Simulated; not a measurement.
# Bands by layer and vacuum level of the (100) face of hcp Tl (10-atom slab), part 2 of 3

How far below the vacuum do the levels of the (100) face of hcp Tl (10-atom slab) lie, and where along the normal do they sit? Spin–orbit coupling is left out of the bands unless a step names it.

DFT, PBEsol, plane-wave PAW, default files, scalar-relativistic.

So far, work function, upper face (eV): step 3 (relaxation) 3.70.

## 4. Bands by layer

This is the main run. States are solved along the surface zone's path and weighed by where they lie along the normal, since photoemission sees the top layers.

input.yaml reads:

```yaml
crystal:
  lattice:
    - [3.456, 0.0, 0.0]
    - [0.0, 5.525, 0.0]
    - [0.0, 0.0, 28.9695964471]
  atoms:
    - { symbol: Tl, position: [0.25, 0.25, 0.7184265304] }
    - { symbol: Tl, position: [0.75, 0.75, 0.6912257467] }
    - { symbol: Tl, position: [0.75, 0.25, 0.6189154232] }
    - { symbol: Tl, position: [0.25, 0.75, 0.586095544] }
    - { symbol: Tl, position: [0.25, 0.25, 0.517219109] }
    - { symbol: Tl, position: [0.75, 0.75, 0.482780891] }
    - { symbol: Tl, position: [0.75, 0.25, 0.413904456] }
    - { symbol: Tl, position: [0.25, 0.75, 0.3810845768] }
    - { symbol: Tl, position: [0.25, 0.25, 0.3087742533] }
    - { symbol: Tl, position: [0.75, 0.75, 0.2815734696] }
kpoints:
  mp_grid: { grid: [12, 8, 1] }
scf:
  occupations: { method: fermi_dirac, width: 0.05 }
  n_extra_bands: 17
hamiltonian:
  xc: pbesol
  pseudopotentials: { kind: paw }
output:
  forces: true
  write_potential: true
  volumetric_format: []
  efg: { contact_densities: true }
  dos:
    projected: true
    de: 0.05
    e_range: [-30, 12]
    method: { smearing: { sigma: 0.15, scheme: gaussian } }
  eigenstates:
    kpoints:
      - [0.5, 0.0, 0.0]
      - [0.46428571, 0.0, 0.0]
      - [0.42857143, 0.0, 0.0]
      - [0.39285714, 0.0, 0.0]
      - [0.35714286, 0.0, 0.0]
      - [0.32142857, 0.0, 0.0]
      # [... 40 more points ...]
      - [0.5, 0.1, 0.0]
      - [0.5, 0.05, 0.0]
    e_range: [-8.0, 4.0]
    unfold:
      supercell_matrix: [[1, 0, 0], [0, 1, 0], [0, 0, 1]]
      layers:
        axis: 3
        edges: [0.143498, 0.344929, 0.436643, 0.563357, 0.65507, 0.856501]
```

The run is started by

```bash
$ dft run input.yaml --threads 4 --pin off --max-ram 12288MiB --backend cpu --events-out ev --progress --plain --runs-dir out
```

Numbers of over 12 decimals in the logs are rounded to 6 here.

Output:

```text
[...]
Crystal: 10 atoms, lattice volume = 553.157 Å³
Basis set: ecut = 420 eV, 10817 PW (Γ), exchange–correlation on 48×80×400 points (8 copies of the dense FFT grid, shifted against one another)
Bands: 82, of which v1, the nominal top of the filled ones, is band 65 counted from 1 (64 counted from 0)
Symmetry: 8 space group operations
[...]
k-points: 35 of 96
[...]
SCF iter   1: F=—  HF=-112955.890624 eV  |F-HF|=—  |Δ(HF+E_count)|=         —  Δρ=2.03e-3  dr2=3.83e-2  ethr=1.77e-3  ⟨swp⟩=6.8  Hψ=12402  notcnv=0  defer=92
[...]
SCF iter   7: F=-112955.878741 eV  HF=-112955.878741 eV  |F-HF|=5.14e-8  |Δ(HF+E_count)|=   3.10e-8  Δρ=2.20e-6  dr2=7.86e-8  ethr=7.69e-11  ⟨swp⟩=17.4  Hψ=24327  notcnv=0
SCF 1 converged in 7 iterations: F = -112955.878741 eV  dr2 = 7.86e-8
[...]
SCF converged after 7 iterations
Free energy (F): -112955.878741 eV
[...]
Internal energy: -112955.831354 eV  (E = F + TS)
E sigma→0 (E₀):  -112955.855047 eV
Entropy (-TS):   -0.047387 eV (-4.739 meV/atom)
Fermi energy:    3.543649 eV
[...]
--- Forces (eV/Å), atoms counted from 1 ---
  atom   1  Tl     0.00000000     0.00000000     0.04824139
  atom   2  Tl     0.00000000     0.00000000    -0.02275453
  atom   3  Tl    -0.00000000     0.00000000    -0.08012344
  atom   4  Tl     0.00000000     0.00000000     0.07518848
  atom   5  Tl     0.00000000     0.00000000    -0.05759731
  atom   6  Tl    -0.00000000     0.00000000     0.05759731
  atom   7  Tl     0.00000000     0.00000000    -0.07518848
  atom   8  Tl    -0.00000000     0.00000000     0.08012344
  atom   9  Tl     0.00000000     0.00000000     0.02275453
  atom  10  Tl     0.00000000     0.00000000    -0.04824139
  max |Σ_I F_I| component: 5.36e-29 eV/Å
[...]
atom   1  Tl V_zz =   +17.115427   η = 0.2540   by run symmetry: allowed
            electrostatic potential = -17126.323625 V   contact ρ = 15264640.817648 e/Å³
  atom   2  Tl V_zz =   +13.388617   η = 0.2589   by run symmetry: allowed
            electrostatic potential = -17126.377099 V   contact ρ = 15264581.610846 e/Å³
  atom   3  Tl V_zz =    -5.200422   η = 0.0077   by run symmetry: allowed
            electrostatic potential = -17126.381997 V   contact ρ = 15264552.611711 e/Å³
  atom   4  Tl V_zz =    +1.672722   η = 0.4786   by run symmetry: allowed
            electrostatic potential = -17126.436087 V   contact ρ = 15264582.763302 e/Å³
  atom   5  Tl V_zz =    +0.437502   η = 0.3840   by run symmetry: allowed
            electrostatic potential = -17126.448707 V   contact ρ = 15264580.649073 e/Å³
  atom   6  Tl V_zz =    +0.437502   η = 0.3840   by run symmetry: allowed
            electrostatic potential = -17126.448707 V   contact ρ = 15264580.649073 e/Å³
  atom   7  Tl V_zz =    +1.672722   η = 0.4786   by run symmetry: allowed
            electrostatic potential = -17126.436087 V   contact ρ = 15264582.763302 e/Å³
  atom   8  Tl V_zz =    -5.200422   η = 0.0077   by run symmetry: allowed
            electrostatic potential = -17126.381997 V   contact ρ = 15264552.611711 e/Å³
  atom   9  Tl V_zz =   +13.388617   η = 0.2589   by run symmetry: allowed
            electrostatic potential = -17126.377099 V   contact ρ = 15264581.610846 e/Å³
  atom  10  Tl V_zz =   +17.115427   η = 0.2540   by run symmetry: allowed
            electrostatic potential = -17126.323625 V   contact ρ = 15264640.817648 e/Å³
--- Band table (eV; the first three rows and the last of 35) ---
  k-point 0: bands = [... 61 lower, 1.3011, 2.1222, 2.6613, 2.7618, 3.1387, 4.1216, 4.2817, 4.8565, ... 13 higher]
  k-point 1: bands = [... 61 lower, 2.0280, 2.0931, 2.3736, 2.6768, 3.9349, 4.2483, 4.5618, 5.0896, ... 13 higher]
  k-point 2: bands = [... 61 lower, 2.3140, 3.1511, 3.4757, 3.5547, 3.5717, 4.6104, 5.4889, 5.6252, ... 13 higher]
  k-point 34: bands = [... 61 lower, 1.3535, 1.6214, 1.6214, 1.9347, 1.9347, 2.5594, 2.5594, 2.8201, ... 13 higher]
```

Wall time 37 s (4 threads of Intel Xeon Platinum 8488C (Sapphire Rapids), shared host); peak memory 2.3 GiB.

Numbers from this step:

* free energy: -112955.8787 eV
* energy at zero smearing: -112955.8550 eV
* smearing term TS: 0.04739 eV
* Fermi energy: 3.544 eV
* share of occupied states in no projected shell: 0.0017 of the occupied states in the window
* DOS at the Fermi level: 5.512 states/eV/cell
* work function, upper face: 3.686 eV
* work function, lower face: 3.686 eV

A(k,E), total over k along the path and E. Zero: Fermi level.

Values in eV⁻¹, 12 rows by 16 columns, each cell a mean:
```
3.90 3.85 2.24 2.23 1.73 1.82 2.13 1.66 1.59 3.63 2.57 1.50 2.99 2.51 3.62 4.24
3.40 3.92 3.11 2.30 1.12 1.36 1.64 1.95 1.77 2.45 3.69 1.81 1.85 2.03 2.96 3.14
5.66 3.53 3.30 2.32 2.20 2.28 1.86 1.16 0.52 1.02 3.14 2.79 0.44 0.52 1.62 5.00
3.32 3.29 2.81 1.85 1.45 1.30 2.45 1.48 1.73 1.84 2.92 2.42 1.21 2.01 3.51 3.49
2.92 3.29 2.46 2.36 2.54 2.58 1.59 1.11 0.72 1.44 2.38 3.76 3.70 3.67 3.14 3.14
0.42 0.52 1.25 1.56 1.47 1.91 1.13 1.32 1.57 0.79 0.36 2.56 4.60 3.61 2.37 0.54
0.37 0.40 0.46 0.97 1.37 0.60 0.33 0.27 0.19 0.16 0.19 0.44 1.05 1.22 0.55 0.37
2.26 2.95 2.71 2.00 1.60 0.98 0.35 0.17 0.14 0.19 0.40 0.81 0.69 1.04 2.08 2.17
2.37 2.36 2.16 2.67 2.81 2.26 1.44 0.81 0.61 1.33 2.02 3.47 5.47 4.91 2.93 2.31
2.45 1.19 0.97 0.72 0.94 1.72 1.58 1.69 1.69 1.64 2.16 3.00 3.89 3.71 2.95 2.53
2.35 1.13 0.80 0.93 0.98 1.32 2.22 1.79 1.91 1.95 2.49 2.64 0.52 0.84 2.31 3.06
0.89 1.29 0.89 0.89 0.77 0.85 1.64 2.14 1.89 2.49 2.83 0.64 0.15 0.17 0.26 0.35
```
Columns: k along the path (Å⁻¹) from 0 to 2.96 (not evenly spaced); rows upwards: E (eV) from -7.7 to 3.07.

A(k,E), top over k along the path and E. Zero: Fermi level.

Ten even steps from '0' (0.02 eV⁻¹) to '9' (1.46 eV⁻¹), each cell a mean:
```
876534422322322236741155433678
866432332344431012642323344678
266434311113323233565223333542
666455222212233333464220011136
875553332343320000255400000257
644543222232321011255310012557
444553321213313444335321134564
455534444222122110124533335534
122332333443210001213664565332
000012122231112221000467764310
000001222211111100000156532100
000000111100000000000012210000
000000000000000000000000000000
112332211100000000000000000111
345655444321000000001211134433
332223334432110000122479974333
442100112222111122124479867654
421110000022221111243542344344
321101100013322234334420013444
221110011112233332344200000122
012111000001233234443000000000
001110111111123333420000000000
```
Columns: k along the path (Å⁻¹) from 0 to 2.96 (not evenly spaced); rows upwards: E (eV) from -7.7 to 3.07.

A(k,E), middle over k along the path and E. Zero: Fermi level.

Ten even steps from '_' (0.03 eV⁻¹) to '@' (1.94 eV⁻¹), each cell a mean:
```
--::--::::::........__........::::++==--____::::::::::==----
::::====--..::::......--::....____::++::......==--::--==--::
..++++------::..____......::::......==++--....------==++==..
++++==----==--::..::......::::::..::::--==::::____......++**
%%**==----==--::::::::....::________..::--++..________..--##
++==----==::............--..________..::----..____..::==++++
----------......__..__--::__..........----..::....----==----
++++++==::--::::::....::....________..--==::::====----::--++
--======::::::::::----::....______::----++++----==--::--++--
______..::..........--..__..::----::..__..++++----======..__
__________::..____..............__________..++**++--==..____
____________::::::::________________________..::::::..______
________________..__________________________________________
::::::::::::......__________________________________....::::
======++========----::..________________::::......--++++====
::::::::::::::::::--::::....________::------**++****--::::::
....::..__..::::::::........::::----::....::++@@**--::::::..
..::......________..::....::::..........::--====++==::....::
--::..____....______::::--............::------__..--++==----
--....________........::..::........::--::==________..::====
........______________..::::::..::----::==..________________
__........______________..::::--::..::==..__________________
```
Columns: k along the path (Å⁻¹) from 0 to 2.96 (not evenly spaced); rows upwards: E (eV) from -7.7 to 3.07.

Peaks of A(k,E) at the labelled points: for each region the eleven nearest the zero at most, each over 6 % of that point's highest, and the highest may be left out; weight and spread sum the levels within three half widths or 0.3 eV, so near peaks share levels. Peaks of the spectral function, the first 40 of 95 rows:

```
point  weight on  E (eV)  A (1/eV)  weight near the peak  rms spread of levels (eV)
    X      total   -5.28     3.704                     2                          0
    X      total   -4.34     3.849                     4                      0.264
    X      total   -3.82     3.758                     4                      0.264
    X      total   -0.76     4.546                     4                      0.157
    X      total   -0.52       4.7                     4                      0.157
    X      total    0.26     4.843                     4                      0.185
    X      total    0.62     5.463                     8                      0.349
    X      total    1.08     8.868                     8                      0.244
    X      total     2.6     6.971                     4                      0.022
    X        top   -6.06      0.81                 0.583                      0.155
    X        top   -5.28     1.328                 0.779                          0
    X        top   -4.34     0.776                  0.62                      0.249
    X        top   -3.84     0.457                  0.62                      0.249
    X        top    -0.5     0.832                  0.59                      0.151
    X        top    0.24      1.33                 0.972                      0.172
    X        top    0.58     1.012                 1.616                      0.368
    X        top    1.08      1.51                 1.328                      0.241
    X        top     2.6     2.391                 1.441                      0.021
    X     middle    -6.4     1.355                 1.019                      0.146
    X     middle   -5.28     0.653                  0.34                          0
    X     middle   -4.32     0.692                 0.991                      0.246
    X     middle   -3.82     1.177                 0.991                      0.246
    X     middle   -0.78     1.453                 1.144                       0.15
    X     middle    0.62     1.425                 2.111                      0.328
    X     middle    1.08     2.348                 2.056                      0.238
    X     middle     2.6     0.843                  0.42                      0.018
    Γ      total   -4.28     3.702                     4                       0.32
    Γ      total   -2.74     2.053                     2                       0.25
    Γ      total   -2.24     2.088                     2                       0.25
    Γ      total    -1.4     2.206                     2                       0.27
    Γ      total   -0.82     3.613                     3                      0.206
    Γ      total   -0.44     2.487                     3                      0.206
    Γ      total    0.66     3.088                     2                       0.08
    Γ      total     1.3     2.071                     2                      0.287
    Γ      total    2.32     1.975                     1                          0
    Γ      total       3     2.243                     2                      0.234
    Γ        top   -3.92     0.586                 0.706                      0.206
    Γ        top   -2.72     0.253                 0.332                      0.222
    Γ        top   -2.24     0.474                 0.332                      0.222
    Γ        top   -1.42     0.614                 0.455                      0.253
```

The DOS has structure finer than the step of the table below, so its rows give means over 1 eV, whole bins alone (the curve runs from -13.8 to 3.17 eV). Peaks (eV: height): total -11.5: 124; Tl 5d -11.5: 123; Tl 6p -0.9: 5.91, 0.1: 4.45, 1.5: 5.13, 2.8: 5.16; Tl 6s -4.2: 6.38, 1.5: 1.42.

Table of DOS by E, zero at the Fermi level; means over each step; values in states/eV/cell:

```
E (eV)   total    Tl 5d   Tl 6p    Tl 6s
   -13       0        0       0        0
   -12    39.9     39.4   0.280    0.236
   -11    60.1     59.6   0.329    0.103
   -10   0.388  0.00285  0.0912    0.293
    -9    1.52   0.0294   0.578    0.911
    -8    2.24   0.0646   0.951     1.21
    -7    2.82   0.0917    1.14     1.58
    -6    4.00    0.132    1.31     2.54
    -5    4.72    0.127   0.990     3.59
    -4    4.31   0.0679   0.553     3.67
    -3  0.0693   3.7e-4  0.0604  0.00801
    -2    1.88   0.0175    1.69    0.154
    -1    5.56   0.0740    4.70    0.711
     0    5.22   0.0578    4.07    0.997
     1    5.20   0.0564    4.16    0.860
     2    5.60   0.0549    4.56    0.804
```

This run's widths, added to any smearing of the DOS itself: Gaussian 0.45 eV, Lorentzian 0.2 eV plus 0.08 an eV of depth. The intensity by binding energy, zero at the Fermi level; values in % of the maximum within 13 eV:

```
binding energy (eV)  21.2 eV  100 eV  1253.6 eV  1486.7 eV  8047.8 eV
               -1.0     3.12   0.267      0.293      0.293      0.369
               -0.5     7.92   0.309      0.366      0.368      0.537
                0.0     46.3   0.497      0.802      0.812       1.72
                0.5     88.7   0.707       1.25       1.27       2.87
                1.0     98.6   0.769       1.34       1.36       3.05
                1.5     68.5   0.668       1.06       1.08       2.24
                2.0     39.0   0.588      0.822      0.830       1.51
                2.5     16.1   0.564      0.695      0.699       1.08
                3.0     8.75   0.620      0.762      0.764       1.18
                3.5     13.3   0.785       1.13       1.14       2.16
                4.0     30.0    1.12       1.99       1.99       4.52
                4.5     38.0    1.37       2.39       2.39       5.41
                5.0     38.3    1.49       2.39       2.40       5.06
                5.5     37.4    1.61       2.38       2.39       4.67
                6.0     36.7    1.78       2.47       2.47       4.48
                6.5     34.0    2.01       2.59       2.59       4.29
                7.0     31.0    2.33       2.83       2.83       4.28
                7.5     27.9    2.82       3.26       3.26       4.53
                8.0     23.9    3.54       3.92       3.93       5.00
                8.5     20.0    4.71       5.05       5.05       5.97
                9.0     15.4    6.70       6.99       7.00       7.74
                9.5     10.4    10.5       10.7       10.7       11.3
               10.0     5.97    18.7       19.0       19.0       19.3
               10.5        -    39.4       39.9       39.9       40.1
               11.0        -    79.8       80.5       80.6       80.6
               11.5        -    98.7       98.5       98.5       98.5
               12.0        -    65.3       64.7       64.7       64.7
               12.5        -    30.7       30.4       30.4       30.5
               13.0        -    15.4       15.3       15.3       15.3
               13.5        -    8.96       8.91       8.91       8.93
```

Maxima picked by a test of local sharpness, so broad peaks and shoulders can be missing; peaks within 0.45 eV of a curve's cut are left out. Valence peaks, by row:

```
photon energy (eV)  binding energy (eV)  height (% of the maximum within 13 eV)  main shell  its share (%)
              21.2                  0.9                                     100       Tl 6p          95.96
               100                 11.4                                     100       Tl 5d          99.97
              1254                 11.4                                     100       Tl 5d          99.88
              1487                 11.4                                     100       Tl 5d          99.87
              8048                 11.4                                     100       Tl 5d          99.61
```

The planar mean, electrostatic potential oscillates, so the rows of the table below give means over windows of 3.04 Å about each position, cut where the curve ends. Its maxima inside the range that stand out by 2 % of the span (Å: eV): 10.0: 0.139, 13.0: -0.325, 15.9: -0.325, 19.0: 0.139. Its minima: 8.5: -10.9, 11.4: -9.63, 14.5: -9.30, 17.5: -9.63, 20.4: -10.9.

From the Fermi level. The planar mean, electrostatic potential by z; means over each step:

```
z (Å)  planar mean, electrostatic potential (eV)
 1.52                                       3.69
 4.56                                       3.67
 7.60                                      -3.15
10.64                                      -5.07
13.68                                      -5.10
16.72                                      -5.21
19.76                                      -5.38
22.80                                       2.56
25.84                                       3.68
```

Sums over each group's atoms; left-over states aren't shared out by site. Site centres, by row:

```
       group  element  shell  occupied states  centre of occupied part (eV)  centre up to the window's top (eV)
     layer 1       Tl     6s            1.623                        -5.511                              -4.752
     layer 1       Tl     6p            1.345                        -3.215                             -0.3325
     layer 1       Tl     5d            9.973                        -11.46                              -11.44
     layer 2       Tl     6s            1.553                        -5.541                              -4.471
     layer 2       Tl     6p             1.47                        -3.358                             -0.8268
     layer 2       Tl     5d            9.969                        -11.38                              -11.35
     layer 3       Tl     6s            1.503                        -5.554                              -4.327
     layer 3       Tl     6p             1.53                        -3.768                              -1.445
     layer 3       Tl     5d            9.963                        -11.38                              -11.35
      middle       Tl     6s            3.056                         -5.41                              -4.392
      middle       Tl     6p            2.987                        -3.744                              -1.295
      middle       Tl     5d            19.93                        -11.33                               -11.3
other layers       Tl     6s            7.745                        -5.492                               -4.46
other layers       Tl     6p             7.32                        -3.565                             -0.9962
other layers       Tl     5d            49.84                        -11.38                              -11.35
```

Window up to 3.2 eV. Shell moments, by row:

```
element  shell  occupied states an atom  centre of occupied part (eV)  rms width of occupied part (eV)  centre up to the window's top (eV)  rms width up to the window's top (eV)
     Tl     6s                    1.548                        -5.489                            2.261                              -4.463                                  3.254
     Tl     6p                    1.465                         -3.57                            3.294                              -1.002                                  3.572
     Tl     5d                    9.967                        -11.38                           0.5955                              -11.35                                 0.8023
```

[end of part 2 of 3]

[Logs are printed without paths, hosts, clocks, repeated set-up lines and the standing remarks that a program may print on its own settings, such as how far it seeks lower states.]

[Hosts, paths, dates, database ids (printed as entryN), source tags and the programs' standing remarks are cut or masked in the printed files.]

[Maps of the electrostatic potential energy from the program leave out the sawtooth potential of an applied field or a dipole correction, so their vacuum need not be flat; work functions include it.]
